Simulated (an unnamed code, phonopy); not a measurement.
Entries from a set of simulations; values are calculated unless marked as measured.

## AlAs (F-43m): phonons against volume

It takes space group F-43m (No. 216, cubic). Conventional cell: a = 5.629 Å, b = 5.629 Å, c = 5.629 Å, α = 90.00°, β = 90.00°, γ = 90.00°. Nearest to Al lie 4 As at 2.44 Å. As has 4 Al at 2.44 Å nearest. Farther neighbours are not listed.

```xyz
2
Lattice="0.0000 2.8145 2.8145 2.8145 0.0000 2.8145 2.8145 2.8145 0.0000" Properties=species:S:1:pos:R:3 pbc="T T T"
Al    0.0000    0.0000    0.0000
As    1.4073    1.4073    1.4073
```

- method: DFT LDA, scalar-relativistic, plane waves, PAW
- program: the unnamed code and phonopy 4.10.0
- settings of one run: cutoff 420 eV, 8×8×8 k-mesh, fixed occupations, 4×4×4 q-mesh
- cost: 14 runs, 8.4 min in all on 4 threads of Arm Neoverse V1, shared host (the runs of this entry)
- notes: The program’s warnings: field response mesh resolution and phonon interpolation lacks quadrupole term. The log warns that the k-mesh is coarse for the response calculation and asks for a check on a denser one.
- volume expansion coefficient at 300 K: 12.22 1e-6/K
- isothermal bulk modulus at 300 K: 72.72 GPa
- C_P at 300 K: 22.08 J/mol-atom/K
- Grüneisen parameter at 300 K: 0.545
- mean mode Grüneisen parameter at 300 K: 0.526

Near room temperature AlAs expands by 12.2 × 10⁻⁶/K in volume by LDA, with C_P = 22.1 J/(mol K) per mole of atoms and B_T = 72.7 GPa. C_P at room temperature is 89 % of the classical 3R an atom, so the stiffest modes are still partly frozen out.

[Logs are printed without paths, hosts, clocks, repeated set-up lines and the standing remarks that a program may print on its own settings, such as how far it seeks lower states.]

[Hosts, paths, dates, database ids (printed as entryN), source tags and the programs' standing remarks are cut or masked in the printed files.]

[A step with changed settings may run another functional than the one named; its input shows which.]
